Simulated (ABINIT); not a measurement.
Planning a run of ABINIT 10.8.3 on AlP (P6_3mc). The input:

```
acell 3*1.0 Angstrom
rprim 
  3.863482788917 0.000000000021 0.000000000000
  -1.931741394477 3.345874242275 0.000000000000
  0.000000000000 0.000000000000 6.341443150000
ntypat 2
znucl 13 15
natom 4
typat 1 1 2 2
xred 
  0.333333333333 0.666666666667 0.000069000000
  0.666666666667 0.333333333333 0.500069000000
  0.333333333333 0.666666666667 0.374931000000
  0.666666666667 0.333333333333 0.874931000000
pp_dirpath "pseudos"
pseudos "Al.upf, P.upf"
ecut 18
ngkpt 3 3 2
nshiftk 1
shiftk 0 0 0
kptopt 1
chksymbreak 0
istwfk *1
occopt 1
irdwfk 1
optdriver 4
nband 83
gwcalctyp 10
ecutsigx 18
symsigma 1
nkptgw 6
kptgw 
  0.0000000000 0.0000000000 0.0000000000
  0.3333333333 0.0000000000 0.0000000000
  0.3333333333 0.3333333333 0.0000000000
  0.0000000000 0.0000000000 0.5000000000
  0.3333333333 0.0000000000 0.5000000000
  0.3333333333 0.3333333333 0.5000000000
bdgw 
  1 22
  1 22
  1 22
  1 22
  1 22
  1 22
ecuteps 3.9
irdscr 1
ppmodel 1
irdqps 1
indata_prefix "in"
outdata_prefix "out"
tmpdata_prefix "tmp"
```

```sh
OMP_NUM_THREADS=1 mpirun -n 4 abinit run.abi > log
```

Q: Estimate wall time and host memory on 4 MPI ranks of Arm Neoverse V2, shared host.

It took 40 s; on shared hardware allow 20 s to 81 s. Peak host memory was 0.67 GiB.

[Paths, hosts, dates, memory and timing lines, banners, echoed tables and standing remarks are left out of the program output.]

[Logs are printed without paths, hosts, clocks, repeated set-up lines and the standing remarks that a program may print on its own settings, such as how far it seeks lower states.]

[Runs of the session that timed out or met a known fault of the program may be left out.]

[Hosts, paths, dates, database ids (printed as entryN), source tags and the programs' standing remarks are cut or masked in the printed files.]

[G0W0 gaps are taken among the corrected bands and points alone; a level outside them can change the order at an edge.]

[Where the unnamed code stands beside ABINIT at settings called matched, ABINIT's density can come from a denser mesh and the files from another edition; pairs whose starting gaps differed by over 0.03 eV were left out, so agreement reads better than it is.]
